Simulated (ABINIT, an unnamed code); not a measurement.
# A GW run on SrClF (P4/nmm) in ABINIT, with inputs changed

A base run on SrClF (P4/nmm), then changed inputs.

Method: LDA and many-body steps on it, plane waves, in ABINIT 10.8.3.

This is a report of a sequence of runs, with most program output left out.

**1. Starting point**

The structure is tetragonal, space group P4/nmm (No. 129). The conventional cell has a = 4.126 Å, b = 4.126 Å, c = 6.958 Å, α = 90.00°, β = 90.00°, γ = 90.00°. Nearest to Sr lie 4 F at 2.49 Å and 6 Cl at 3.07 to 3.89 Å. Nearest to Cl lie 6 Sr at 3.07 to 3.89 Å. Nearest to F lie 4 Sr at 2.49 Å. Farther neighbours and most contacts between anions are not listed.

The cell and positions come from the Crystallography Open Database and are kept as given unless a step says otherwise.

**2. Screening, 4×4×2 mesh, 133 bands, screening to 141.5 eV**

This step: ABINIT 10.8.3; RPA screening on LDA, plane waves, norm-conserving pseudopotentials.

The RPA dielectric matrix is built and inverted for each q.

Contents of run.abi:

```
acell 3*1.0 Angstrom
rprim 
  4.125900000000 0.000000000000 0.000000000000
  0.000000000000 4.125900000000 0.000000000000
  0.000000000000 0.000000000000 6.957900000000
ntypat 3
znucl 38 17 9
natom 6
typat 1 1 2 2 3 3
xred 
  0.500000000000 0.000000000000 0.201500000000
  0.000000000000 0.500000000000 0.798500000000
  0.500000000000 0.000000000000 0.642900000000
  0.000000000000 0.500000000000 0.357100000000
  0.000000000000 0.000000000000 0.000000000000
  0.500000000000 0.500000000000 0.000000000000
pp_dirpath "pseudos"
pseudos "Sr.upf, Cl.upf, F.upf"
ecut 36
ngkpt 4 4 2
nshiftk 1
shiftk 0 0 0
kptopt 1
chksymbreak 0
istwfk *1
occopt 1
irdwfk 1
optdriver 3
nband 133
ecuteps 5.2
inclvkb 2
awtr 1
symchi 1
indata_prefix "in"
outdata_prefix "out"
tmpdata_prefix "tmp"
```

Launch:

```
$ OMP_NUM_THREADS=1 mpirun -n 4 abinit run.abi > log
```

It took 4 min on 4 MPI ranks of Arm Neoverse V1, shared host; peak memory 2.5 GiB; 16 min of CPU time.

Numbers from this step:

| Quantity | Value |
| --- | --- |
| ε∞ with local fields, on this mesh, along the program's q direction | 2.851 |
| the same without local fields | 3.260 |
| plasma frequency | 23.64 eV |
| plane waves in the screening matrix | 437 |

Local fields lower ε∞ by 13 %. On a Γ-centred mesh this coarse the value itself is usually too large, while a short band sum pulls it down.

**3. Base**

The self-energy is evaluated for the states that the input lists, and the levels follow from it, in one-shot runs by the linearised quasiparticle equation.

This step: G0W0 on LDA, plane waves, norm-conserving pseudopotentials.

run.abi: that of step 2 with these lines changed.

```diff
@@ -27,8 +27,15 @@
 irdwfk 1
-optdriver 3
+optdriver 4
 nband 133
+gwcalctyp 0
+ecutsigx 36
+symsigma 1
+nkptgw 1
+kptgw 
+  0.0000000000 0.0000000000 0.0000000000
+bdgw 
+  23 26
 ecuteps 5.2
-inclvkb 2
-awtr 1
-symchi 1
+irdscr 1
+ppmodel 1
 indata_prefix "in"
```

Wall time 20 s (4 MPI ranks); peak memory 2.1 GiB.

Numbers from this step:

```yaml
g0w0_gap_on_the_points_computed: 8.753 eV
starting_gap_on_the_mesh: 5.614 eV
k_of_the_valence_top: 0, 0, 0
k_of_the_conduction_bottom: 0, 0, 0
z_at_the_valence_top: 0.819
z_at_the_conduction_bottom: 0.861
least_direct_g0w0_gap_on_the_computed_points: 8.753 eV
```

The gap on the mesh goes from 5.61 eV to 8.75 eV, a correction of +3.14 eV.

**4. Fewer bands in the self-energy**

run.abi: that of step 3 with these lines changed.

```diff
@@ -28,3 +28,3 @@
 optdriver 4
-nband 133
+nband 34
 gwcalctyp 0
```

Wall time 8.7 s (4 MPI ranks); peak memory 1.6 GiB.

This step gave:

| Property | Result |
| --- | --- |
| G0W0 gap on the points computed | 8.605 eV |
| starting gap on the mesh | 5.614 eV |
| k of the valence top | 0, 0, 0 |
| k of the conduction bottom | 0, 0, 0 |
| Z at the valence top | 0.843 |
| Z at the conduction bottom | 0.892 |
| least direct G0W0 gap on the computed points | 8.605 eV |

**5. Contour deformation on a plasmon-pole file**

run.abi: that of step 4 with these lines changed.

```diff
@@ -28,4 +28,4 @@
 optdriver 4
-nband 34
-gwcalctyp 0
+nband 133
+gwcalctyp 2
 ecutsigx 36
@@ -39,3 +39,2 @@
 irdscr 1
-ppmodel 1
 indata_prefix "in"
```

Elapsed: 4.8 s, on 4 MPI ranks; peak memory 0.56 GiB.

The run stopped with an error after 4.8 s.

The fault put into this input: contour deformation on a plasmon-pole file.

**6. Side by side**

Times are wall times on 4 MPI ranks of Arm Neoverse V1, shared host, good to a factor of about two. A run's time includes the screening step that it read.

| run | mesh | bands | screening cutoff (eV) | DFT gap (eV) | gap on the mesh (eV) | direct (eV) | ε∞ used | time |
| --- | --- | --- | --- | --- | --- | --- | --- | --- |
| base | 4×4×2 | 133 | 141.5 | 5.614 | 8.753 | 8.753 | 2.85 | 4.3 min |
| fewer bands in the self-energy | 4×4×2 | 34 | 141.5 | 5.614 | 8.605 | 8.605 | 2.85 | 4.2 min |

**7. Results**

```
base                           : 8.753 eV
fewer bands in the self-energy : 8.605 eV
known limits                   : not at the basis limit; no spin-orbit coupling; coarse k mesh
```

Fewer bands in the self-energy: −0.148 eV against base (keys changed: nband). Bands and cutoff are finite, so the gap is not at the basis limit. The miss can reach some tenths of an eV and take either sign; the mesh is an error of its own. In the G0W0 runs levels were corrected at 1 k point alone, so a gap called «on the mesh» is the least over those, and an edge elsewhere would be missed. The 4×4×2 mesh is coarse for this cell, which bears on the long-range parts of exchange and screening. The many-body steps are scalar-relativistic: spin-orbit coupling is not in them.

[Paths, hosts, dates, memory and timing lines, banners, echoed tables and standing remarks are left out of the program output.]

[Logs are printed without paths, hosts, clocks, repeated set-up lines and the standing remarks that a program may print on its own settings, such as how far it seeks lower states.]

[Runs of the session that timed out or met a known fault of the program may be left out.]

[Hosts, paths, dates, database ids (printed as entryN), source tags and the programs' standing remarks are cut or masked in the printed files.]

[G0W0 gaps are taken among the corrected bands and points alone; a level outside them can change the order at an edge.]

[Where the unnamed code stands beside ABINIT at settings called matched, ABINIT's density can come from a denser mesh and the files from another edition; pairs whose starting gaps differed by over 0.03 eV were left out, so agreement reads better than it is.]
